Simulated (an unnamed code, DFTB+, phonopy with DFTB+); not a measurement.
# CaC2 (R-3m): a ladder of cost for phonons, part 2 of 4

What does a cheap method lose on the vibrations of CaC2 (R-3m)?

unnamed code; DFT PBEsol, scalar-relativistic, plane waves, PAW (first level; the others are named where they enter).

So far. Step 2 (A first look): A gap of 2.6 eV opens on this mesh, so the crystal is taken as an insulator; the start stands at -2.6 GPa. Step 4 (Tight relaxation): The pressure is down to 2.3e-4 GPa, small enough for phonons.

**5. Reference phonons by linear response**

Linear response needs no supercell and no finite shift, so it serves as the reference. The response to a field is asked too, for the Born charges and infrared strengths. Its interpolated bands hold the LO-TO term, so only solved modes are compared with the displaced cells.

The input, input.yaml:

```yaml
crystal:
  lattice:
    - [1.9121173386, 1.1039614602, 3.8947761208]
    - [-1.9121173386, 1.1039614602, 3.8947761208]
    - [0.0, -2.2079229204, 3.8947761208]
  atoms:
    - { symbol: Ca, position: [0.0, 0.0, 0.0] }
    - { symbol: C, position: [0.553612791, 0.553612791, 0.553612791] }
    - { symbol: C, position: [0.446387209, 0.446387209, 0.446387209] }
kpoints:
  mp_grid: { grid: [6, 6, 6] }
hamiltonian:
  xc: pbesol
scf:
  occupations: { method: fixed }
output:
  eigenvalues: true
phonons:
  method: dfpt
  dielectric: true
  rigid_motions: translations
  qmesh: [3, 3, 3]
  temperatures: { t_max: 1000, t_step: 50 }
  qpath:
    path:
      - [[0.0, 0.0, 0.0], [0.5, 0.5, 0.5], [0.77977198, 0.22022802, 0.5]]
      - [[0.5, -0.22022802, 0.22022802], [0.5, 0.0, 0.0], [0.0, 0.0, 0.0], [0.36011401, -0.36011401, 0.0]]
      - [[0.63988599, 0.0, 0.36011401], [0.5, 0.0, 0.5], [0.0, 0.0, 0.0]]
    npoints: 12
```

Launch:

```sh
$ dft run input.yaml --threads 2 --pin off --max-ram 5120MiB --backend cpu --events-out ev --progress --plain --runs-dir out
```

Numbers of over 12 decimals in the logs are rounded to 6 here.

The log of the run:

```text
Warning: phonons: the dynamical matrix that this run interpolates holds no multipole term above the dipole-dipole one, and a site of this crystal is no centre of inversion, so its interpolated transverse optical and acoustic branches and sound speeds can stay off near Gamma, and the density of states and the thermodynamics with them. What a run solves at a wave vector of phonons.qpoints, Gamma apart, where the deck admits one, is free of this, and under fd what a larger phonons.supercell samples
[...]
Crystal: 3 atoms, lattice volume = 49.329 Å³
Basis set: ecut = 420 eV, 985 PW (Γ), exchange–correlation on 60×60×60 points (8 copies of the dense FFT grid, shifted against one another)
Bands: 13, of which v1, the nominal top of the filled ones, is band 9 counted from 1 (8 counted from 0)
Symmetry: 12 space group operations
k-points: 68 of 216 (irreducible under 2 space group operations, time reversal used)
[...]
SCF iter   1: F=—  HF=-2286.761121 eV  |F-HF|=—  |Δ(HF+E_count)|=         —  Δρ=6.49e-3  dr2=2.38e-2  ethr=1.77e-3  ⟨swp⟩=4.1  Hψ=4719  notcnv=0  defer=69
[...]
SCF iter   8: F=-2286.754299 eV  HF=-2286.754299 eV  |F-HF|=5.00e-12  |Δ(HF+E_count)|=  3.37e-11  Δρ=1.12e-7  dr2=7.88e-12  ethr=1.00e-12  ⟨swp⟩=8.8  Hψ=5743  notcnv=0
SCF 1 converged in 8 iterations: F = -2286.754299 eV  dr2 = 7.88e-12
[...]
NSCF: frozen V_eff on 5 k-points
DFPT response loops at Γ: preconditioner auto → none (the input reference at scf.mixing.eps_inf says where Resta's filter doesn't serve); β = 0.50; Broyden in place of MSR1
── the response to a field inside a basis, on 6×6×6 k-points: an SCF that follows is theirs, and a resumed run solves both again ──
Bands: 10, of which v1, the nominal top of the filled ones, is band 9 counted from 1 (8 counted from 0)
k-points: 28 of 216
[...]
Eigensolver: Dense (28 Hₖ)
SCF iter   1: F=—  HF=-2286.754817 eV  |F-HF|=—  |Δ(HF+E_count)|=         —  Δρ=2.26e-4  dr2=4.44e-6  ethr=1.00e-1
[...]
SCF iter   4: F=-2286.754822 eV  HF=-2286.754822 eV  |F-HF|=5.95e-10  |Δ(HF+E_count)|=   5.49e-9  Δρ=2.56e-6  dr2=1.18e-9  ethr=1.49e-9
SCF 1 converged in 4 iterations: F = -2286.754822 eV  dr2 = 1.18e-9
[...]
DFPT response loops at q = (0, 0.333333, -0.333333) (fractional): preconditioner auto → Resta (q_TF=auto, 2.306 Å⁻¹)  ε∞=4.9 (no band partly filled); β = 1.00, the filter's whole step (`scf.mixing.beta` (0.50) is not read by the response loops at its default; to damp them type it under 1.00, their step now; it binds the ground state too); Broyden in place of MSR1
[...]
SCF converged after 8 iterations
Free energy (F): -2286.754299 eV
[...]
Internal energy: -2286.754299 eV  (E = F + TS)
E sigma→0 (E₀):  -2286.754299 eV
Fermi energy:    4.592551 eV
[...]
--- Band table (eV; the first three rows and the last of 68) ---
  k-point 0: bands = [... 5 lower, 1.6571, 1.7275, 3.7308, 3.7308, 7.5696, 7.5696, 8.8417, 10.1805]
  k-point 1: bands = [... 5 lower, 1.2080, 2.0164, 3.3992, 3.5022, 7.8645, 7.9582, 9.3737, 10.1815]
  k-point 2: bands = [... 5 lower, 0.7340, 1.8755, 3.1149, 3.2388, 8.5919, 8.9256, 10.0818, 10.6826]
  k-point 67: bands = [... 5 lower, -0.7222, 2.9814, 2.9814, 4.5926, 10.2188, 10.4193, 10.6232, 10.6232]
--- Phonons (Γ-DFPT): 4 representative perturbations + reference, on 68 of 216 k-points (Σ response iterations 12) ---
  k mesh reduced under 2 symmetry operations, with k and −k counted as one. Each operation leaves every solved perturbation unchanged. A smaller set is not considered because the run solves the response to a homogeneous field
  ASR residual: 4.593e-5 → 0.000e0 eV/Å²; symmetrization residual: 1.202e-6 eV/Å²
  ASR residual per site (eV/Å²): 2.05e-5 4.59e-5 4.59e-5
  Γ frequencies (cm⁻¹): 0.00 0.00 0.00 229.13 248.26 248.26 272.06 272.06 1907.02
  ε∞ (high-frequency dielectric tensor):
        3.496857     0.000000     0.000000
        0.000000     3.496857    -0.000000
        0.000000    -0.000000     4.750599
  ε⁰ (static dielectric tensor: ions relaxed, cell fixed):
        8.322331    -0.000000    -0.000000
       -0.000000     8.322331    -0.000000
       -0.000000    -0.000000    12.418905
  ε⁰ − ε∞ (ionic part):
        4.825474    -0.000000    -0.000000
       -0.000000     4.825474    -0.000000
       -0.000000    -0.000000     7.668305
  softest optical mode at Γ: 229.13 cm⁻¹; the repairs (sum rule, projections) moved no ω² at Γ by more than (1.13 cm⁻¹)²
  Born effective charges Z* (e; rows j = field, columns β = displacement):
    site 0:
         2.31901    0.00000    0.00000
         0.00000    2.31901   -0.00000
         0.00000   -0.00000    2.46212
    site 1:
        -1.15951   -0.00000    0.00000
         0.00000   -1.15951    0.00000
        -0.00000    0.00000   -1.23106
    site 2:
        -1.15951   -0.00000   -0.00000
         0.00000   -1.15951    0.00000
         0.00000    0.00000   -1.23106
  Z* charge neutrality: 9.355e-4 e pre-enforcement
  solved inside a basis spanned on kpoints, on 6×6×6 k-points, its susceptibility summed on 10×10×10: ε∞ is read to err by 1.2e-2, Z* by 1.1e-2 e (field_mesh: kpoints solves on kpoints); Z* is corrected for what the basis lacks
  optical modes at Γ without the LO–TO term, one row a degenerate level:
      ω (cm⁻¹)  modes    IR ((D/Å)²/amu)
        229.13      1             9.3115
        248.26      2             0.0000
        272.06      2            16.5212
       1907.02      1             0.0000
  optical modes at Γ + LO–TO along q̂ = [1.0000, 0.0000, 0.0000]:
      ω (cm⁻¹)  modes    IR ((D/Å)²/amu)
        229.13      1             9.3115
        248.26      2             0.0000
        272.06      1             8.2606
        419.71      1             8.2606
       1907.02      1             0.0000
  optical modes at Γ + LO–TO along q̂ = [0.0000, 1.0000, 0.0000]:
      ω (cm⁻¹)  modes    IR ((D/Å)²/amu)
        229.13      1             9.3115
        248.26      2             0.0000
        272.06      1             8.2606
        419.71      1             8.2606
       1907.02      1             0.0000
  optical modes at Γ + LO–TO along q̂ = [0.0000, 0.0000, 1.0000]:
      ω (cm⁻¹)  modes    IR ((D/Å)²/amu)
        248.26      2             0.0000
        272.06      2            16.5212
        370.47      1             9.3115
       1907.02      1             0.0000
--- Phonons (arbitrary-q DFPT): 6 irreducible q on the 3×3×3 mesh ---
  q = [0.0000, 0.0000, 0.0000] (star 1, of the zone-centre solve; hermiticity 1.70e-8, symmetrization 8.82e-9): 0.00 0.00 0.00 229.13 248.26 248.26 272.06 272.06 1907.02
  q = [0.0000, 0.0000, 0.3333] (star 6, 6 solved perturbations on 126 of 216 k-point pairs; hermiticity 1.85e-8, symmetrization 7.12e-13): -97.72 110.75 195.29 218.77 239.21 262.60 267.08 377.59 1908.42
  q = [0.0000, 0.3333, 0.3333] (star 6, 4 solved perturbations in 684 linear systems a pass and spin channel, the states on 216 of 216 k-point pairs; hermiticity 1.49e-8, symmetrization 1.85e-12): 79.91 99.12 179.03 186.35 242.91 278.78 289.36 333.14 1908.29
[...]
sum rule: each row above includes the acoustic sum rule's correction from the zone centre's row sums; it moved no ω² by more than (1.02 cm⁻¹)²
  mesh force constants: q→R imaginary residual 1.55e-16; ASR residual 4.593e-5 → 0.000e0 eV/Å²; symmetrization residual 5.684e-14 eV/Å²
  interpolated dispersion: 88 rows × 9 modes
  density of states and harmonic sums: on the 21×21×21 q-mesh, interpolated from the force constants of a 3×3×3 supercell (with the dipole–dipole term)
  largest difference from the sums on the solved wave vectors: F 1.46e-2 eV, S 2.33e-5 and C_V 9.28e-6 eV/K
  zero-point energy: 0.220459 eV/cell   skipped modes (ω ≤ 0): 742, of them read as no rigid motion or as one in doubt: 739 (8.051e-1 modes/cell left out, lowest -127.31 cm⁻¹)   left out of the sums: 8.95e-2 of the cell's modes: C_V's classical limit lies that fraction below 3 k_B per atom; for a crystal, a wire or a layer, F and S can be off by more, and a phonons.interpolated_qmesh denser along its periods is the remedy for the sampling
```

Run time: 62 s. Hardware: 2 threads of Intel Xeon 6975P-C (Granite Rapids), shared host; peak memory 0.71 GiB; 2 min of CPU time.

Worked out from the results:

```yaml
sum_rule_residual_before_enforcement: 4.59e-5 eV/Å²
miss_of_the_charge_sum_rule: 9.36e-4 e
estimated_error_of_the_dielectric_tensor: 0.01207
estimated_error_of_the_born_charges: 0.01105 e
lowest_frequency_on_the_path: -127.9 cm⁻¹
share_of_modes_beyond_3i_cm_minus1_on_the_dense_interpolated_mesh: 0.0884
highest_optical_zone_centre_mode_no_lo_to_term: 1907 cm⁻¹
lowest_optical_zone_centre_mode: 229.1 cm⁻¹
mean_high_frequency_dielectric_constant: 3.915
largest_born_charge_in_size_third_of_the_trace: 2.367 e
mean_static_dielectric_constant: 9.688
highest_mode_moved_by_the_lo_to_term: 419.7 cm⁻¹
lowest_mode_on_the_q_mesh_acoustic_ones_at_the_zone_centre_apart: -103.8 cm⁻¹
```

Frequencies (cm⁻¹) at each irreducible wavevector; negative means imaginary. Frequencies by wavevector:

```csv
q (fractions),star,mode 1,mode 2,mode 3,mode 4,mode 5,mode 6,mode 7,mode 8,mode 9
0 0 0,1,0,0,0,229.1,248.3,248.3,272.1,272.1,1907
0 0 0.3333,6,-97.72,110.8,195.3,218.8,239.2,262.6,267.1,377.6,1908
0 0.3333 0.3333,6,79.91,99.12,179,186.3,242.9,278.8,289.4,333.1,1908
0 0.3333 -0.3333,6,-101.2,183.7,200.9,221.4,245.9,249.7,291.8,323.4,1909
0.3333 0.3333 0.3333,2,-103.8,-103.8,188.1,235.8,235.8,268.6,268.6,326.8,1909
0.3333 0.3333 -0.3333,6,49.67,84.77,163.2,212.3,248.2,278.5,283.9,319.1,1909
```

No LO-TO term; unit eigenvectors of the mass-weighted matrix. The modes at Γ (shares of kinetic energy by element, %):

```csv
mode,frequency (cm⁻¹),Ca %,C %
1,0.0,63,37
2,0.0,63,37
3,0.0,63,37
4,229.1,37,63
5,248.3,0,100
6,248.3,0,100
7,272.1,37,63
8,272.1,37,63
9,1907.0,0,100
```

Displacements in mode 4 (229.1 cm⁻¹), the largest set to 1:
```
Ca1  0.00  0.00  0.60
C2   0.00  0.00 -1.00
C3   0.00  0.00 -1.00
```

Displacements in mode 6 (248.3 cm⁻¹), the largest set to 1:
```
Ca1  0.00  0.00  0.00
C2  -0.14 -1.00  0.00
C3   0.14  1.00  0.00
```

Transverse modes. Infrared lines, with heights relative to the strongest:

```csv
position (cm⁻¹),label,"IR intensity ((D/Å)²/amu), degenerate modes summed, relative"
229,A2u,56
248,Eg,0.0
272,Eu,100
1907,A1g,0.0
```

The lowest mode on the 3×3×3 mesh, acoustic ones at Γ apart, is imaginary, 104i cm⁻¹.

**6. Atoms to rest in the given cell, DFTB+ GFN1-xTB**

The cell is kept, and the atoms are brought to rest at this level, so that the force constants belong to its own geometry. Extended tight binding keeps a minimal basis and fitted matrix elements, to save cost against DFT; its parameters were fitted to molecules.

This step: GFN1-xTB tight binding, periodic (DFTB+ 25.1).

The input, relax.py:

```python
import os
import numpy as np
from ase.io import read, write
from ase.units import Rydberg
from ase.calculators.dftb import Dftb
from ase.constraints import FixSymmetry
from ase.optimize import BFGS

def calculator(label):
    return Dftb(label=label, directory=label, kpts={'size': (6, 6, 6), 'gamma': True}, Hamiltonian_='xTB', Hamiltonian_Method='GFN1-xTB', Hamiltonian_SCCTolerance=1e-8, Hamiltonian_MaxSCCIterations=200, Hamiltonian_Filling='Fermi { Temperature [K] = 300 }', Hamiltonian_Mixer='Broyden { MixingParameter = 0.1 }')

atoms = read('POSCAR')
atoms.set_constraint(FixSymmetry(atoms))
atoms.calc = calculator('relax')
opt = BFGS(atoms, trajectory='relax.traj')
if not opt.run(fmax=0.002, steps=60):
    raise RuntimeError('relaxation not converged')
print('cell', atoms.cell.cellpar().round(4), 'volume per atom', round(atoms.get_volume() / len(atoms), 4))
atoms.set_constraint()
if not os.environ.get('OMPI_COMM_WORLD_RANK', '0').strip('0'):
    write('POSCAR_relaxed', atoms, format='vasp', direct=True, parallel=False)
```

The input, POSCAR:

```
Ca C 
 1.0000000000000000
     1.9121173386321637    1.1039614601814303    3.8947761208000000
    -1.9121173386321637    1.1039614601814303    3.8947761208000000
     0.0000000000000000   -2.2079229203628610    3.8947761208000000
 Ca  C  
   1   2
Direct
  0.0000000000000000 -0.0000000000000000 -0.0000000000000000
  0.5536127910000000  0.5536127909999998  0.5536127909999998
  0.4463872090000000  0.4463872089999999  0.4463872089999999
```

Launch:

```sh
$ OMP_NUM_THREADS=2 python relax.py
```

The log of the run:

```text
[clock times left out]
Step          Energy          fmax
BFGS:    0     -131.301520        0.128605
BFGS:    1     -131.301422        0.183312
BFGS:    2     -131.301619        0.000844
cell [ 4.4771  4.4771  4.4771 50.5661 50.5661 50.5661] volume per atom 16.443
```

No atom moved by 0.005 Å in the relaxation.

The free energy falls by 0.0 meV an atom, and the optimiser's largest gradient ends at 8.4e-4 eV/Å.

**7. Forces on displaced supercells, DFTB+ GFN1-xTB**

Moving one atom of a 3×3×3 supercell by 0.03 Å and reading all forces gives a row of force constants; symmetry keeps the number of cells small.

The input, forces.py:

```python
import os
import numpy as np
from ase.io import read, write
from ase.units import Rydberg
from ase.calculators.dftb import Dftb
from glob import glob

def calculator(label):
    return Dftb(label=label, directory=label, kpts={'size': (2, 2, 2), 'gamma': True}, Hamiltonian_='xTB', Hamiltonian_Method='GFN1-xTB', Hamiltonian_SCCTolerance=1e-8, Hamiltonian_MaxSCCIterations=200, Hamiltonian_Filling='Fermi { Temperature [K] = 300 }', Hamiltonian_Mixer='Broyden { MixingParameter = 0.1 }')

forces = []
for name in sorted(glob('POSCAR-*')):
    atoms = read(name, format='vasp')
    atoms.calc = calculator(name.replace('POSCAR', 'disp'))
    forces.append(atoms.get_forces())
    print(name, 'energy', round(atoms.get_potential_energy(), 6), 'eV  largest force', round(float(abs(forces[-1]).max()), 5), 'eV/A', flush=True)
np.save('forces.npy', np.array(forces))
```

The input, POSCAR:

```
Ca C 
 1.0000000000000000
     1.9121173249324606    1.1039614689385699    3.8947760952758887
    -1.9121173249324608    1.1039614689385706    3.8947760952758883
     0.0000000000000000   -2.2079228878771415    3.8947761094482236
 Ca  C  
   1   2
Direct
  0.0000000000000000 -0.0000000000000000 -0.0000000000000000
  0.5535480000000003  0.5535480000000000  0.5535480000000000
  0.4464520000000001  0.4464520000000000  0.4464520000000001
```

The input, displace.py:

```python
import phonopy
from phonopy.interface.calculator import read_crystal_structure, write_supercells_with_displacements
cell, info = read_crystal_structure('POSCAR', interface_mode='vasp')
ph = phonopy.Phonopy(cell, supercell_matrix=[3, 3, 3], primitive_matrix='P')
ph.generate_displacements(distance=0.03)
write_supercells_with_displacements('vasp', ph.supercell, ph.supercells_with_displacements)
ph.save('phonopy_disp.yaml')
print(len(ph.supercells_with_displacements), 'displaced supercells of', len(ph.supercell), 'atoms')
```

Launch:

```sh
$ python displace.py
$ OMP_NUM_THREADS=2 python forces.py
```

The log of the run:

```text
POSCAR-001 energy -3545.140217 eV  largest force 0.21254 eV/A
POSCAR-002 energy -3545.115056 eV  largest force 2.10347 eV/A
POSCAR-003 energy -3545.112609 eV  largest force 2.42263 eV/A
```

The largest force components lie between 0.21 and 2.4 eV/Å.

(Part 2 of 4 ends here.)

[Host names and launcher messages were left out of these logs when they were recorded.]

[Logs are printed without paths, hosts, clocks, repeated set-up lines and the standing remarks that a program may print on its own settings, such as how far it seeks lower states.]

[Hosts, paths, dates, database ids (printed as entryN), source tags and the programs' standing remarks are cut or masked in the printed files.]
